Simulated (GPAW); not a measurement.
BaAlGeH (P3m1), treated twice.

The structure is trigonal, space group P3m1 (No. 156). Conventional cell: a = 4.345 Å, b = 4.345 Å, c = 5.216 Å, α = 90.00°, β = 90.00°, γ = 120.00°. Nearest to Ba lie 3 H at 2.60 Å. Nearest to Al lie 1 H at 1.73 Å and 3 Ge at 2.55 Å. Nearest to Ge lie 3 Al at 2.55 Å. Nearest to H lie 1 Al at 1.73 Å and 3 Ba at 2.60 Å. Farther neighbours are not listed.

```xyz
4
Lattice="4.3448 0.0000 0.0000 -2.1724 3.7627 0.0000 0.0000 0.0000 5.2161" Properties=species:S:1:pos:R:3 pbc="T T T"
Ba    0.0000    0.0000    0.0000
Al    2.1724    1.2542    2.8141
Ge    0.0000    2.5085    2.3738
H     2.1724    1.2542    4.5395
```

The cell and positions come from the Crystallography Open Database and are kept as given unless a step says otherwise. Spin-orbit coupling is left out unless a run names it.

The first (GPAW, G0W0 on LDA, PAW, 3×3×2 mesh, 101 bands, screening to 65 eV, Godby-Needs plasmon pole) moved the gap on the mesh from 1.07 eV to 1.58 eV.

**Question.** What gap does the second give (GPAW, G0W0 on LDA, PAW, 3×3×2 mesh, 101 bands, screening to 65 eV, multipole)?

1.60 eV, that is +0.02 eV from the first. These two treatments agree here; that need not hold for other pole counts or grids.

These stock PAW sets were not made for GW; the filled d or f shell of Ge lies in the frozen core, which bears on start and correction.

In the G0W0 run levels were corrected at 2 k points alone, so a gap called «on the mesh» is the least over those, and an edge elsewhere would be missed.

Measured cost of this study's runs, whether or not they are used above (GPAW, LDA, BaAlGeH, 4 atoms, k-mesh 3×3×2, cutoff 600 eV), all on 4 MPI ranks of Arm Neoverse V2, shared host:

| run | bands | screening cutoff | frequencies | wall time |
| --- | --- | --- | --- | --- |
| states at fixed density | 111 | – | – | 15 s |
| G0W0 | 101 | 65 eV | plasmon pole | 9.3 s |
| G0W0 | 101 | 65 eV | – | 12 s |

Each time is that of one step. Some steps read the files of earlier runs, which need not all be listed here.

[Paths, hosts, dates, memory and timing lines, banners, echoed tables and standing remarks are left out of the program output.]

[Logs are printed without paths, hosts, clocks, repeated set-up lines and the standing remarks that a program may print on its own settings, such as how far it seeks lower states.]

[Runs of the session that timed out or met a known fault of the program may be left out.]

[Hosts, paths, dates, database ids (printed as entryN), source tags and the programs' standing remarks are cut or masked in the printed files.]
